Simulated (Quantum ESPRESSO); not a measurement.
## Monolayer T-TiS2, strain +2 %: surface electronic structure

How far below the vacuum do the levels of monolayer T-TiS2, strain +2 % lie, and where along the normal do they sit?

Program: Quantum ESPRESSO 7.5. Level of theory: DFT, PBEsol, plane waves, ultrasoft GBRV pseudopotentials, scalar-relativistic. Results are calculated unless marked as measured.

Report form: the programs' logs are mostly left out.

## 1. The structure

The cell holds 3 atoms: 2 S and 1 Ti. Its edges and angles: a = 3.480 Å, b = 3.480 Å, c = 17.848 Å, α = 90.0°, β = 90.0°, γ = 120.0°. It derives from TiS2. How the cell was made: sheets cut from a layered crystal; 1 sheet; biaxial strain (%): 2. Regions: L1, 1 atom (1 S); L2, 1 atom (1 Ti); L3, 1 atom (1 S). Vacuum lies along c.

## 2. Relaxation

Levels and vacuum steps follow bond lengths, so the atoms are relaxed first. A dispersion term is on.

relax.in

```
&control
  calculation = 'relax'
  prefix = 'pes'
  outdir = './tmp'
  pseudo_dir = './pp'
  tprnfor = .true.
  nstep = 45
  forc_conv_thr = 0.00117
/
&system
  ibrav = 0
  nat = 3
  ntyp = 2
  ecutwfc = 40.0
  ecutrho = 200.0
  occupations = 'smearing'
  nbnd = 20
  smearing = 'fd'
  degauss = 0.00147
  vdw_corr = 'dft-d3'
  dftd3_version = 4
/
&electrons
  conv_thr = 1.8e-08
  mixing_beta = 0.3
  electron_maxstep = 120
  mixing_mode = 'local-TF'
/
&ions
/
ATOMIC_SPECIES
S 32.0600 s_pbesol_v1.4.uspp.F.UPF
Ti 47.8670 ti_pbesol_v1.4.uspp.F.UPF
CELL_PARAMETERS angstrom
 3.480240000 0.000000000 0.000000000
 -1.740120000 3.013976252 0.000000000
 0.000000000 0.000000000 17.847500000
ATOMIC_POSITIONS crystal
S 0.333333333 0.666666667 0.579773077
Ti 0.000000000 0.000000000 0.500000000
S 0.666666667 0.333333333 0.420226923
K_POINTS automatic
6 6 1 0 0 0
```

Started as:

```
$ OMP_NUM_THREADS=1 mpirun -n 4 pw.x -nk 4 -in relax.in > relax.out
```

It took 64 s on 4 MPI ranks of Intel Xeon at 2.70GHz, shared host; 4.3 min of CPU time.

Step by step:

```csv
step,energy less that of the first step (eV),largest force (eV/Å)
1,0.0000,0.6977
2,-0.0179,0.5454
3,-0.0324,0.3722
4,-0.0437,0.1023
5,-0.0446,0.0018
```

The atoms that moved most (Å):

```csv
atom,dx,dy,dz,length
S1,0.000,0.000,-0.063,0.063
S3,0.000,0.000,0.063,0.063
```

The relaxed structure:

```cif
data_structure
_symmetry_space_group_name_H-M 'P 1'
_symmetry_Int_Tables_number 1
_cell_length_a 3.4802
_cell_length_b 3.4802
_cell_length_c 17.8475
_cell_angle_alpha 90.000
_cell_angle_beta 90.000
_cell_angle_gamma 120.000
_cell_volume 187.21
loop_
_atom_site_label
_atom_site_type_symbol
_atom_site_fract_x
_atom_site_fract_y
_atom_site_fract_z
_atom_site_occupancy
S1 S 0.33333 0.66667 0.57625 1
Ti2 Ti 0.00000 0.00000 0.50000 1
S3 S 0.66667 0.33333 0.42375 1
```

A gap read on the k-mesh alone can miss the band edges.

This step gave:

```yaml
free_energy: -2278.9052 eV
fermi_energy: -1.676 eV
gap_on_the_k_mesh: 0.2657 eV
```

The relaxation ends 15 meV an atom lower, with a largest force of 0.0018 eV/Å.

## 3. Self-consistent run

The self-consistent run comes first.

scf.in

```
&control
  calculation = 'scf'
  prefix = 'pes'
  outdir = './tmp'
  pseudo_dir = './pp'
  tprnfor = .true.
/
&system
  ibrav = 0
  nat = 3
  ntyp = 2
  ecutwfc = 40.0
  ecutrho = 200.0
  occupations = 'smearing'
  nbnd = 20
  smearing = 'fd'
  degauss = 0.00147
/
&electrons
  conv_thr = 1.8e-08
  mixing_beta = 0.3
  electron_maxstep = 120
  mixing_mode = 'local-TF'
/
ATOMIC_SPECIES
S 32.0600 s_pbesol_v1.4.uspp.F.UPF
Ti 47.8670 ti_pbesol_v1.4.uspp.F.UPF
CELL_PARAMETERS angstrom
 3.480239750 0.000000000 0.000000000
 -1.740119870 3.013974630 0.000000000
 0.000000000 0.000000000 17.847497720
ATOMIC_POSITIONS crystal
S 0.333333330 0.666666670 0.576252360
Ti 0.000000000 0.000000000 0.500000000
S 0.666666670 0.333333330 0.423747640
K_POINTS automatic
12 12 1 0 0 0
```

Started as:

```
$ OMP_NUM_THREADS=1 mpirun -n 4 pw.x -nk 4 -in scf.in > scf.out
```

Run time: 26 s. Hardware: 4 MPI ranks; 1.7 min of CPU time.

Numbers from this step:

```yaml
free_energy: -2278.3405 eV
fermi_energy: -1.677 eV
gap_on_the_k_mesh: 0.2895 eV
```

## 4. Planar potential and vacuum level

pp.x writes the bare plus Hartree potential and average.x takes its planar mean, whose flat part in the vacuum is the vacuum level.

pp.in

```
&inputpp
  prefix = 'pes'
  outdir = './tmp'
  filplot = 'v.dat'
  plot_num = 11
/
```

average.in

```
1
v.dat
1.0
400
3
3.779
```

Started as:

```
$ OMP_NUM_THREADS=1 pp.x -in pp.in > pp.out
$ OMP_NUM_THREADS=1 average.x < average.in > average.out
```

Wall time 3.7 s (1 MPI rank).

Numbers from this step:

```
ionisation potential, upper face                                    : 5.992 eV
upper vacuum level less the lowest empty level (Kohn–Sham affinity) : 5.702 eV
ionisation potential, lower face                                    : 5.992 eV
```

From the valence-band maximum. The planar mean, electrostatic potential by z:

```csv
z (Å),"planar mean, electrostatic potential (eV)"
0,5.99
1,5.99
2,5.99
3,5.99
4,5.99
5,5.98
6,5.69
7,-1.14
8,-7.45
9,-13.4
10,-9.30
11,1.51
12,5.80
13,5.98
14,5.99
15,5.99
16,5.99
17,5.99
```

## 5. Bands by layer

The bands are solved at chosen points on the fixed potential, and their plane-wave coefficients give each state's share by layer.

bands.in

```
&control
  calculation = 'bands'
  prefix = 'pes'
  outdir = './tmp'
  pseudo_dir = './pp'
  verbosity = 'high'
/
&system
  ibrav = 0
  nat = 3
  ntyp = 2
  ecutwfc = 40.0
  ecutrho = 200.0
  occupations = 'smearing'
  nbnd = 20
  smearing = 'fd'
  degauss = 0.00147
/
&electrons
  conv_thr = 1.8e-08
  mixing_beta = 0.3
  electron_maxstep = 120
  mixing_mode = 'local-TF'
  diago_full_acc = .true.
/
ATOMIC_SPECIES
S 32.0600 s_pbesol_v1.4.uspp.F.UPF
Ti 47.8670 ti_pbesol_v1.4.uspp.F.UPF
CELL_PARAMETERS angstrom
 3.480239750 0.000000000 0.000000000
 -1.740119870 3.013974630 0.000000000
 0.000000000 0.000000000 17.847497720
ATOMIC_POSITIONS crystal
S 0.333333330 0.666666670 0.576252360
Ti 0.000000000 0.000000000 0.500000000
S 0.666666670 0.333333330 0.423747640
K_POINTS crystal
48
 0.33333333 0.33333333 0.00000000 1
 0.31666667 0.31666667 0.00000000 1
 0.30000000 0.30000000 0.00000000 1
 0.28333333 0.28333333 0.00000000 1
 0.26666667 0.26666667 0.00000000 1
 0.25000000 0.25000000 0.00000000 1
 ! [... 40 more points ...]
 0.36666667 0.26666667 0.00000000 1
 0.35000000 0.30000000 0.00000000 1
```

Started as:

```
$ OMP_NUM_THREADS=1 mpirun -n 4 pw.x -nk 4 -in bands.in > bands.out
```

Wall time 23 s (4 MPI ranks).

A(k,E), total over k along the path and E. Zero: valence-band maximum.

Values in eV⁻¹, 12 rows by 16 columns, each cell a mean:
```
1.48 1.07 1.09 1.65 1.70 0.78 0.20 0.43 1.11 1.21 0.87 0.23 0.17 0.49 1.04 1.49
1.45 1.02 1.03 1.11 0.96 0.40 0.18 0.24 0.73 1.12 1.17 1.08 0.99 1.00 1.13 1.46
1.61 2.05 2.05 1.90 2.01 2.24 1.40 1.88 1.82 1.23 1.04 1.08 1.16 1.36 1.86 1.60
0.15 0.14 0.17 0.26 0.36 0.81 3.18 1.80 0.78 0.93 0.99 1.01 1.02 0.82 0.23 0.15
0.08 0.11 0.52 1.02 1.41 2.55 1.36 2.25 2.09 1.48 0.83 0.26 0.21 0.14 0.10 0.08
0.85 1.09 0.78 0.99 1.39 0.45 0.31 0.27 0.89 0.75 1.34 1.92 1.96 1.88 1.25 0.85
2.26 2.18 2.59 1.75 1.28 1.13 1.60 1.34 1.13 1.81 1.66 1.95 1.97 2.10 2.28 2.29
1.22 1.16 1.08 2.08 1.67 1.07 0.56 0.82 1.33 1.75 1.48 1.01 0.95 0.92 1.16 1.26
1.89 1.79 1.36 0.48 0.54 0.95 0.97 0.97 0.82 0.50 1.03 0.86 0.42 0.63 1.41 1.85
0.08 0.08 0.06 0.05 0.04 0.05 0.06 0.06 0.05 0.05 0.07 0.40 0.86 0.73 0.20 0.08
0.03 0.03 0.02 0.02 0.02 0.02 0.02 0.02 0.02 0.02 0.02 0.03 0.04 0.04 0.03 0.03
0.02 0.02 0.01 0.01 0.01 0.01 0.01 0.01 0.01 0.01 0.01 0.02 0.02 0.02 0.02 0.02
```
Columns: k along the path (Å⁻¹) from 0 to 2.85; rows upwards: E (eV) from -7.56 to 3.38.

A(k,E), top over k along the path and E. Zero: valence-band maximum.

Ten even steps from '0' (0.00 eV⁻¹) to '9' (1.34 eV⁻¹), each cell a mean:
```
422111455420002322221000012234
000122100000000011000000000000
000000000000000000000000000000
222222222221011223221100001122
011112223222222221000000000110
000001111233233222111000121000
000000000002730000011122100000
000000012136464211000000000000
000003433783237764431000000000
000331023311111312357654310000
234101323100000030001234575432
987644341000000013111223334689
112565433234443223655544456311
024112312220001221221000000320
853356554210000135433344443358
345421000122322200023100001343
000000000000000000001332233100
000000000000000000000001100000
000000000000000000000000000000
000000000000000000000000000000
000000000000000000000000000000
000000000000000000000000000000
```
Columns: k along the path (Å⁻¹) from 0 to 2.85; rows upwards: E (eV) from -7.56 to 3.38.

A(k,E), middle over k along the path and E. Zero: valence-band maximum.

Values in eV⁻¹, 12 rows by 16 columns, each cell a mean:
```
0.67 0.44 0.42 0.64 0.64 0.27 0.06 0.14 0.42 0.50 0.38 0.10 0.08 0.19 0.42 0.67
0.93 0.64 0.64 0.58 0.39 0.13 0.06 0.08 0.27 0.51 0.67 0.73 0.73 0.72 0.76 0.94
1.00 1.26 1.12 0.95 0.92 0.91 0.50 0.72 0.79 0.63 0.65 0.81 0.93 0.99 1.15 0.99
0.08 0.07 0.08 0.11 0.15 0.32 1.06 0.64 0.33 0.39 0.40 0.39 0.39 0.33 0.11 0.08
0.03 0.03 0.09 0.15 0.23 0.43 0.24 0.37 0.36 0.24 0.14 0.06 0.05 0.04 0.03 0.03
0.21 0.22 0.13 0.19 0.24 0.08 0.07 0.06 0.14 0.14 0.24 0.33 0.33 0.34 0.27 0.21
0.45 0.47 0.55 0.36 0.34 0.40 0.60 0.49 0.36 0.41 0.42 0.51 0.52 0.51 0.47 0.45
0.20 0.20 0.25 0.59 0.56 0.38 0.21 0.30 0.45 0.55 0.34 0.18 0.15 0.15 0.21 0.21
0.37 0.36 0.31 0.14 0.19 0.34 0.35 0.35 0.29 0.16 0.27 0.18 0.08 0.12 0.27 0.36
0.02 0.02 0.01 0.01 0.01 0.02 0.02 0.02 0.02 0.01 0.02 0.09 0.18 0.15 0.04 0.02
0.01 0.01 0.01 0.01 0.01 0.01 0.01 0.01 0.01 0.01 0.01 0.01 0.01 0.01 0.01 0.01
0.00 0.00 0.00 0.00 0.00 0.00 0.00 0.00 0.00 0.00 0.00 0.00 0.00 0.00 0.00 0.00
```
Columns: k along the path (Å⁻¹) from 0 to 2.85; rows upwards: E (eV) from -7.56 to 3.38.

Peaks of A(k,E) at the labelled points: for each region the eleven nearest the zero at most, each over 6 % of that point's highest, and the highest may be left out; weight and spread sum the levels within three half widths or 0.3 eV, so near peaks share levels. Peaks of the spectral function, the first 40 of 58 rows:

```csv
point,weight on,E (eV),A (1/eV),weight near the peak,rms spread of levels (eV)
K,total,-4.02,7.666,3,0.06
K,total,-2.38,4.272,3,0.109
K,total,-2.16,6.911,3,0.109
K,total,0.98,3.344,1,0
K,total,1.66,6.458,2,0
K,total,3.3,6.4,2,0
K,top,-4.02,2.365,0.947,0.061
K,top,-2.38,1.623,0.987,0.114
K,top,-2.16,2.049,0.987,0.114
K,top,0.98,0.266,0.077,0
K,top,1.66,0.716,0.221,0
K,top,3.3,1.248,0.391,0
K,middle,-4.04,1.502,0.545,0.053
K,middle,-2.16,1.894,0.629,0.059
K,middle,0.98,2.037,0.61,0
K,middle,1.66,4.19,1.301,0
K,middle,3.3,2.889,0.901,0
Γ,total,-4.34,3.209,1,0
Γ,total,-2.88,6.405,2,0
Γ,total,-1.06,3.291,1,0
Γ,total,0,6.717,2,0
Γ,total,0.46,6.724,2,0
Γ,total,1.32,3.325,1,0
Γ,top,-4.34,0.858,0.268,0
Γ,top,-2.88,1.368,0.426,0
Γ,top,-1.06,1.005,0.307,0
Γ,top,0,2.552,0.79,0
Γ,top,0.46,0.613,0.151,0
Γ,top,1.32,0.758,0.23,0
Γ,middle,-4.34,1.162,0.362,0
Γ,middle,-2.88,2.424,0.758,0
Γ,middle,-1.06,0.597,0.178,0
Γ,middle,0.02,0.568,0.114,0
Γ,middle,0.46,4.045,1.261,0
Γ,middle,1.32,0.97,0.286,0
M,total,-5.04,3.217,1,0
M,total,-3.82,3.237,1,0
M,total,-2.62,5.194,2,0.05
M,total,-1.66,3.808,2,0.111
M,total,-1.46,3.811,2,0.111
```

States with weight above 0.08 nearest the zero at K of the zone, within the window kept, -5.0 to 3.4 eV (levels that the program groups as degenerate share a row):

```csv
E (eV),"weight, total","weight, top","weight, middle"
-4.04,2.00,0.60,0.42
-3.91,1.00,0.35,0.12
-2.39,1.00,0.41,0.04
-2.16,2.00,0.57,0.58
0.98,1.00,0.08,0.61
1.65,2.00,0.22,1.30
3.30,2.00,0.39,0.90
```

States with weight above 0.08 nearest the zero at Γ of the zone, within the window kept, -5.0 to 3.4 eV (levels that the program groups as degenerate share a row):

```csv
E (eV),"weight, total","weight, top","weight, middle"
-4.33,1.00,0.27,0.36
-2.88,2.00,0.43,0.76
-1.07,1.00,0.31,0.18
0.00,2.00,0.79,0.11
0.46,2.00,0.15,1.26
1.31,1.00,0.23,0.29
```

States with weight above 0.08 nearest the zero at M of the zone, within the window kept, -5.0 to 3.4 eV (levels that the program groups as degenerate share a row):

```csv
E (eV),"weight, total","weight, top","weight, middle"
-5.05,1.00,0.30,0.21
-3.83,1.00,0.36,0.14
-2.68,1.00,0.28,0.23
-2.58,1.00,0.28,0.32
-1.68,1.00,0.33,0.20
-1.46,1.00,0.35,0.12
0.29,1.00,0.20,0.37
1.42,1.00,0.02,0.87
1.72,1.00,0.05,0.73
```

## 6. Outcome

```yaml
ionisation_potential: 5.99 eV
electron_affinity_kohn_sham: 5.70 eV
```

What this shows: The valence top of monolayer T-TiS2, strain +2 % lies 5.99 eV below the vacuum and the lowest empty level 5.70 eV. The gap on the path is indirect, from Γ to M. The strain counts from the parent's lattice, not from this functional's own. The affinity uses the Kohn–Sham gap, which is too small, so the true affinity is lower and the true ionisation potential usually higher.

[Logs are printed without paths, hosts, clocks, repeated set-up lines and the standing remarks that a program may print on its own settings, such as how far it seeks lower states.]

[Hosts, paths, dates, database ids (printed as entryN), source tags and the programs' standing remarks are cut or masked in the printed files.]

[Maps of the electrostatic potential energy from the unnamed code leave out the sawtooth potential of an applied field or a dipole correction, so their vacuum need not be flat; work functions include it.]
